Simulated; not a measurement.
# Charge state −1 of V_Cs in CsH (Fm-3m)

One charge state (−1) of a vacancy in CsH (Fm-3m), run in a cell of 128 host atoms with 1 Cs taken out.

Calculated with an electronic-structure code; plane-wave PAW DFT, PBEsol; relaxation and single points of a defect supercell at fixed charge in a uniform background.

**1. Starting point**

The cell holds 127 atoms: 63 Cs and 64 H. Its edges and angles: a = 17.676 Å, b = 17.676 Å, c = 17.676 Å, α = 60.0°, β = 60.0°, γ = 60.0°. It derives from CsH (space group Fm-3m). Nearest the centre at fractional (0.500, 0.500, 0.500): H52 at 3.12 Å, H54 at 3.12 Å, H46 at 3.12 Å, H78 at 3.12 Å, H76 at 3.12 Å, H84 at 3.12 Å, Cs55 at 4.42 Å, Cs53 at 4.42 Å. The cell carries charge −1.

Known beforehand: the electronic dielectric constant, 3.30, and the static one, 9.67, computed on the host (DFPT, PBEsol).

The cell's shortest repeat is 17.7 Å.

**2. The atoms on their starting sites, PBEsol**

The cell holds 1 electron more than the neutral one, with a uniform background that keeps it neutral on the whole.

The input, qm1.ideal/input.yaml:

```yaml
crystal:
  lattice:
    - [0.0, 3.12476527, 3.12476527]
    - [3.12476527, 0.0, 3.12476527]
    - [3.12476527, 3.12476527, 0.0]
  atoms:
    - { symbol: Cs, position: [0.0, 0.0, 0.0] }
    - { symbol: H, position: [0.5, 0.5, 0.5] }
  supercell: [4, 4, 4]
  defects: [{ vacancy: 84 }]
total_charge: -1
basis:
  ecutwfc: 420
  xc_grid: 2
hamiltonian:
  xc: pbesol
kpoints:
  mp_grid: { grid: [1, 1, 1] }
scf:
  occupations: { method: fermi_dirac, width: 0.01 }
  max_iter: 100
output:
  forces: true
  charged_corrections:
    epsilon: 3.3
    static_epsilon: 9.67
    defect_position: [0.5, 0.5, 0.5]
  eigenvalues: true
checkpoint:
  write: "../qm1.ideal.run"
  compress: false
  write_wavefunctions: false
  write_every: 100000
```

Started as:

```console
dft run input.yaml --threads 8 --pin off --max-ram 14131MiB --backend cpu --events-out ev --progress --plain --runs-dir out
```

Numbers of over 12 decimals in the logs are rounded to 6 here.

Log:

```text
[... repeated set-up lines and file paths are left out, and long positions are rounded to six places ...]
Engine: dft, aarch64-unknown-linux-gnu
Pseudopotentials: kind: paw
Pseudopotential: Cs, paw, valence charge 9, recommended cutoff 420 eV (normal), Cs.paw
Pseudopotential: H, paw, valence charge 1, recommended cutoff 420 eV (normal), H.paw
Functional definition: PBEsol
  exchange = pbesol_x
  correlation = pbesol_c
Crystal: 127 atoms, lattice volume = 3905.370 Å³
Basis set: ecut = 420 eV, 76393 PW (Γ), exchange–correlation on 240×240×240 points (8 copies of the dense FFT grid, shifted against one another)
Bands: 443, of which v1, the nominal top of the filled ones, is band 316 counted from 1 (315 counted from 0)
Symmetry: 48 space group operations
Space group: Fm-3m (ITA 225), of the structure as read, at distance tolerance 1.6e-4 Å
k-points: 1
Non-local potential: Cs, projectors of the file, l = 0: 3, l = 1: 2, l = 2: 2, l = 3: 2
Non-local potential: H, projectors of the file, l = 0: 2, l = 1: 1
PAW form: soft (Blöchl's): semilocal exchange-correlation on the pseudo side does not see the compensation charge
PAW frozen core: Cs, regenerated for the run's functional, and the local potential with it (the file was generated under x = pbe(κ = 0.804, μ = 0.219515), c = pbe(β = 0.066725))
PAW one-centre angular grid: Cs, 194 points (default); XC on 64 Gauss nodes
PAW one-centre angular grid: H, 110 points (default); XC on 64 Gauss nodes
Initial density: superposition of atomic densities (neutral atoms scaled as one to the charged cell's electrons: chi_scale 0, normalization atom), corrected by the library's trained network
Initial wavefunctions: pseudopotential atomic-orbital guess
Functional: x = pbesol(κ = 0.804, μ = 0.123457), c = pbesol(β = 0.046)
SCF iter   1: F=—  HF=-352922.927757 eV  |F-HF|=—  |Δ(HF+E_count)|=         —  Δρ=4.31e-3  dr2=7.06e-1  ethr=1.77e-3  ⟨swp⟩=14.0  Hψ=3264  notcnv=0  defer=18
preconditioner: auto → Resta (q_TF=auto, 2.014 Å⁻¹)  ε∞=2.7  [insulator: Δε(μ)=1.860 eV  Ē_g=10.207 eV  σ=0.010 eV  W_gap=1.00  n_scr=536 (ndim 8)  ℏωp=13.4 eV  f_vac=0.023  D(μ)=0.00/eV (n_scr^D=0)  ε∞_Penn≈2.7]
SCF iter   2: F=—  HF=-352922.714107 eV  |F-HF|=—  |Δ(HF+E_count)|=   2.14e-1  Δρ=1.71e-3  dr2=1.21e-1  ethr=1.12e-4  ⟨swp⟩=2.0  Hψ=577  notcnv=0  defer=69
SCF iter   3: F=—  HF=-352922.690828 eV  |F-HF|=—  |Δ(HF+E_count)|=   2.33e-2  Δρ=2.11e-4  dr2=2.82e-3  ethr=1.92e-5  ⟨swp⟩=2.0  Hψ=388  notcnv=0  defer=46
automatic band count: iteration 3 solves 366 bands in place of 443: the levels show a gap, and the empty bands left out lie too high to hold charge; the band table lists the bands solved (type scf.n_extra_bands for more)
SCF iter   4: F=—  HF=-352922.693100 eV  |F-HF|=—  |Δ(HF+E_count)|=   2.27e-3  Δρ=7.34e-5  dr2=2.74e-4  ethr=4.46e-7  ⟨swp⟩=2.0  Hψ=640  notcnv=0  defer=46
SCF iter   5: F=—  HF=-352922.693437 eV  |F-HF|=—  |Δ(HF+E_count)|=   3.37e-4  Δρ=1.67e-5  dr2=1.48e-5  ethr=4.34e-8  ⟨swp⟩=2.0  Hψ=573  notcnv=0  defer=46
SCF iter   6: F=—  HF=-352922.691865 eV  |F-HF|=—  |Δ(HF+E_count)|=   1.57e-3  Δρ=3.70e-6  dr2=8.27e-7  ethr=2.35e-9  ⟨swp⟩=2.0  Hψ=573  notcnv=0  defer=46
SCF iter   7: F=-352922.691868 eV  HF=-352922.691868 eV  |F-HF|=7.38e-8  |Δ(HF+E_count)|=   3.10e-6  Δρ=8.81e-7  dr2=3.82e-8  ethr=1.58e-11  ⟨swp⟩=14.0  Hψ=1814  notcnv=0
SCF 1 converged in 7 iterations: F = -352922.691868 eV  dr2 = 3.82e-8
  greatest PAW one-centre occupation: 0.927 electrons in one spin orbital (limit 2), on the Cs atom at site 121 (counted from 0), in its partial waves of l = 0
SCF converged after 7 iterations
Free energy (F): -352922.691868 eV
Harris-Foulkes:  -352922.691868 eV  (|F-HF|=7.38e-8)
Internal energy: -352922.691868 eV  (E = F + TS)
E sigma→0 (E₀):  -352922.691868 eV
Fermi energy:    4.689786 eV
--- Per-component energies (eV) ---
  E_band       = -3648.560735
  E_kinetic    = 9808.430836
  E_local      = -16489.863274  (includes V_loc(G=0)·N_el)
  E_nonlocal   = 2045.315674
  E_hartree    = 5545.400100
  E_xc         = -11459.531118
  E_vxc        = -8702.077065  (∫ρ·V_xc dr)
  E_paw        = -313986.441222  (= ΣΔE_a)
  E_vpaw       = -1401.096900  (= ΣTr[D̂ρ^β])
  E_aug_tail   = -0.066299  (compensation charges beyond the density's cutoff)
  E_ewald      = -28395.018649
  E_core_change = 9.082084  (= ΣΔE_core)
  E_smearing   = -0.000000  (= −TS)
  E_closure    = 0.000000  (closes the sum)
  E_deformation_potential = -10.541356  (in the stress; not in F)
  Σ components = -352922.691868   (vs F -352922.691868, Δ=0.00e0)
--- Forces (eV/Å), atoms counted from 1 ---
  atom   1  Cs     0.00000000    -0.00000000    -0.00000000
  atom   2  H     -0.00494552    -0.00494552    -0.00494552
  [... 43 atoms left out ...]
  atom  46  H     -0.00000000     0.00000000    -0.37206433
  [... 5 atoms left out ...]
  atom  52  H     -0.00000000    -0.37206433    -0.00000000
  atom  53  Cs    -0.00000000     0.20581170     0.20581170
  atom  54  H      0.37206433     0.00000000    -0.00000000
  [... 6 atoms left out ...]
  atom  61  Cs    -0.20581170     0.20581170    -0.00000000
  [... 14 atoms left out ...]
  atom  76  H     -0.37206433     0.00000000     0.00000000
  atom  77  Cs     0.20581170     0.00000000     0.20581170
  atom  78  H     -0.00000000     0.37206433    -0.00000000
  [... 4 atoms left out ...]
  atom  83  Cs     0.20581170     0.20581170    -0.00000000
  atom  84  H     -0.00000000     0.00000000     0.37206433
  [... 43 atoms left out ...]
  max |Σ_I F_I| component: 2.35e-16 eV/Å
--- Charged-cell corrections in eV (Makov–Payne, q = -1.000 e, ε = 3.300 of the electrons, 9.670 with the ions) ---
  F (periodic)     = -352922.691868  (uncorrected; the corrections below are reported, never added to it)
  E_corr1          = +0.400154  (monopole, q²α_M/2εL)
  F Makov-Payne    = n/a  (the rows are of the electrons' constant alone; dft place-levels tells what screens the charge)
  no potential alignment in this run, which stands beside a crystal: run the host's input off dft write-host-input, and read the two finished runs by dft place-levels (neither reads a slab, a wire or a sheet, whose cell leaves a vacuum)
--- Band table (eV) ---
  k-point 0: bands = ["-17.9772", "-17.9550", "-17.9474", "-17.9293", [... 358 left out ...] "7.0731", "7.0954", "7.0954", "7.0954"]
```

It took 49 s on 8 threads of Arm Neoverse N1, shared host; peak memory 4.7 GiB.

**3. Relaxation**

Each atom starts 0.05 Å or so off its site in a random direction: a symmetric start keeps its symmetry, and would miss off-centre moves and Jahn–Teller distortions.

The input, qm1.relax/input.yaml:

```yaml
crystal:
  lattice:
    - [0.0, 3.12476527, 3.12476527]
    - [3.12476527, 0.0, 3.12476527]
    - [3.12476527, 3.12476527, 0.0]
  atoms:
    - { symbol: Cs, position: [0.0, 0.0, 0.0] }
    - { symbol: H, position: [0.5, 0.5, 0.5] }
  supercell: [4, 4, 4]
  defects: [{ vacancy: 84 }]
total_charge: -1
basis:
  ecutwfc: 420
  xc_grid: 2
hamiltonian:
  xc: pbesol
kpoints:
  mp_grid: { grid: [1, 1, 1] }
scf:
  occupations: { method: fixed }
  max_iter: 100
output:
  forces: true
  charged_corrections:
    epsilon: 3.3
    static_epsilon: 9.67
    defect_position: [0.5, 0.5, 0.5]
relax:
  f_tol: 0.02
  max_steps: 60
  random_displacement: { amplitude: 0.05, seed: 11 }
checkpoint:
  write: "../qm1.relax.run"
  compress: false
  write_wavefunctions: true
  write_every: 100000
```

Log:

```text
[...]
Crystal: 127 atoms, lattice volume = 3905.370 Å³
Basis set: ecut = 420 eV, 76393 PW (Γ), exchange–correlation on 240×240×240 points (8 copies of the dense FFT grid, shifted against one another)
Bands: 443, of which v1, the nominal top of the filled ones, is band 316 counted from 1 (315 counted from 0)
Symmetry: 1 space group operations
k-points: 1
[...]
SCF iter   1: F=—  HF=-352922.797864 eV  |F-HF|=—  |Δ(HF+E_count)|=         —  Δρ=4.34e-3  dr2=7.22e-1  ethr=1.77e-3  ⟨swp⟩=5.0  Hψ=1240  notcnv=0  defer=123
[...]
SCF iter   6: F=-352922.532373 eV  HF=-352922.532371 eV  |F-HF|=1.36e-6  |Δ(HF+E_count)|=   3.63e-5  Δρ=3.99e-6  dr2=9.09e-7  ethr=1.58e-9  ⟨swp⟩=4.0  Hψ=1143  notcnv=0
SCF 1 converged in 6 iterations: F = -352922.532373 eV  dr2 = 9.09e-7
[...]
relax step   1: F+E_penalty+E_count = -352922.53237253 eV  Δ(F+E_penalty+E_count) = +0.000e0 eV  max|allowed force component| = 3.962e-1 eV/Å  Δτ_max = 0.0000 Å  (6 SCF iters, dr2 threshold 1.00e-5 eV, accepted)
[...]
relax step   2: F+E_penalty+E_count = -352923.15811005 eV  Δ(F+E_penalty+E_count) = -6.257e-1 eV  max|allowed force component| = 7.320e-2 eV/Å  Δτ_max = 0.1949 Å  (7 SCF iters, dr2 threshold 9.81e-6 eV, accepted)
[...]
relax step   3: F+E_penalty+E_count = -352923.22410654 eV  Δ(F+E_penalty+E_count) = -6.600e-2 eV  max|allowed force component| = 1.165e-2 eV/Å  Δτ_max = 0.1048 Å  (7 SCF iters, accepted)
NSCF: frozen V_eff on 1 k-points
the search or the solves at the SCF's close may have found levels that the self-consistency loop had missed (the run counts none). By its estimate they hold under 1e-12 electrons; where the run keeps them, the occupations were computed again with them
the band table was solved once a step of the walk had ended and its energy, with any forces and stress, was formed, with the checks that follow a solve (2359 applications of the Hamiltonian). They found nothing against the state; [...]
SCF converged after 7 iterations
Free energy (F): -352923.224107 eV
[...]
Internal energy: -352923.224107 eV  (E = F + TS)
E sigma→0 (E₀):  -352923.224107 eV
Fermi energy:    3.622161 eV
[...]
--- Forces (eV/Å), atoms counted from 1 ---
  atom   1  Cs     0.00119648     0.00379460     0.00106976
  atom   2  H      0.00187057     0.00105697    -0.00233401
  [... 43 atoms left out ...]
  atom  46  H     -0.00363790    -0.00170896     0.00341574
  [... 5 atoms left out ...]
  atom  52  H      0.00174854     0.00275692     0.00103234
  atom  53  Cs    -0.00209003     0.00834203     0.00900488
  atom  54  H      0.00092022     0.00311457    -0.00145678
  [... 6 atoms left out ...]
  atom  61  Cs    -0.01164621     0.01011423    -0.00086982
  [... 14 atoms left out ...]
  atom  76  H      0.00191226    -0.00285921    -0.00076233
  atom  77  Cs     0.00928870     0.00275447     0.00943548
  atom  78  H     -0.00388271     0.00053987     0.00067310
  [... 4 atoms left out ...]
  atom  83  Cs     0.00761698     0.00995364     0.00157978
  atom  84  H     -0.00254773    -0.00032612    -0.00663106
  [... 43 atoms left out ...]
  max |Σ_I F_I| component: 4.18e-6 eV/Å
--- Charged-cell corrections in eV (Makov–Payne, q = -1.000 e, ε = 9.670) ---
[...]
E_corr1          = +0.136557  (monopole, q²α_M/2εL)
  F Makov-Payne    = -352923.087549  (F + E_corr1; no measured alignment; for a localised charge, not one spread in a band: unchecked)
[...]
--- Band table (eV) ---
[...]
--- Relaxed structure (3 steps of the walk, 3 accepted, 0 SCFs on fresh bases) ---
  F+E_penalty+E_count = -352923.22410654 eV   max|allowed force component| = 1.165e-2 eV/Å
  atoms:
    - { symbol: Cs, position: [-0.000238, -6.03841443847999e-5, -0.000524] }
    - { symbol: H, position: [0.125263, 0.124631, 0.124136] }
    [... 43 atoms left out ...]
    - { symbol: H, position: [0.363646, 0.363801, 0.636267] }
    [... 5 atoms left out ...]
    - { symbol: H, position: [0.363824, 0.636037, 0.363654] }
    - { symbol: Cs, position: [0.256507, 0.500163, 0.500045] }
    - { symbol: H, position: [0.363611, 0.636254, 0.635346] }
    [... 6 atoms left out ...]
    - { symbol: Cs, position: [0.256157, 0.743924, 0.499615] }
    [... 14 atoms left out ...]
    - { symbol: H, position: [0.636051, 0.363789, 0.363760] }
    - { symbol: Cs, position: [0.499766, 0.256644, 0.499752] }
    - { symbol: H, position: [0.635568, 0.364261, 0.635643] }
    [... 4 atoms left out ...]
    - { symbol: Cs, position: [0.499769, 0.499866, 0.256381] }
    - { symbol: H, position: [0.636223, 0.636299, 0.363616] }
    [... 43 atoms left out ...]
```

The job ended after 2 min (8 threads; peak memory 5 GiB; 15 min of CPU time).

Step by step:

```
step  energy less that of the first step (eV)  largest force component (eV/Å)
   1                                   0.0000                          0.3962
   2                                  -0.6257                          0.0732
   3                                  -0.6917                          0.0116
```

The atoms that moved most (Å, from the sites as typed, ahead of the random displacement, the mean shift of all atoms taken out):

| atom | dx | dy | dz | length |
| --- | --- | --- | --- | --- |
| H84 | 0.004 | 0.003 | 0.283 | 0.283 |
| H46 | 0.006 | 0.004 | -0.280 | 0.280 |
| H52 | 0.002 | -0.277 | 0.000 | 0.277 |
| H54 | 0.276 | -0.008 | 0.000 | 0.276 |
| H76 | -0.275 | 0.002 | 0.000 | 0.275 |
| H78 | 0.004 | 0.270 | 0.000 | 0.270 |
| Cs53 | 0.008 | 0.087 | 0.085 | 0.122 |
| Cs86 | -0.083 | -0.089 | -0.004 | 0.121 |

The largest force component ends at 0.0116 eV/Å, within the tolerance of 0.02 eV/Å. The energy fell by 0.69 eV, counted from the randomly displaced start.

The atoms nearest to the centre after the run:

```csv
atom,distance (Å)
H78,3.390
H54,3.395
H76,3.405
H84,3.406
H52,3.406
H46,3.407
Cs86,4.291
Cs92,4.297
Cs116,4.298
Cs90,4.300
Cs79,4.300
Cs114,4.301
Cs53,4.302
Cs108,4.303
Cs55,4.303
Cs77,4.306
```

(Part 1 of 2 ends here.)

[Logs are printed without paths, hosts, clocks, repeated set-up lines and the standing remarks that a program may print on its own settings, such as how far it seeks lower states.]

[Hosts, paths, dates, database ids (printed as entryN), source tags and the programs' standing remarks are cut or masked in the printed files.]

[A defect's name tells the site on which it was built; relaxed atoms can leave that site.]

[For some hosts the program warned that the k-mesh of the response run may be too coarse for force constants and the static dielectric constant; such warnings are not shown here.]
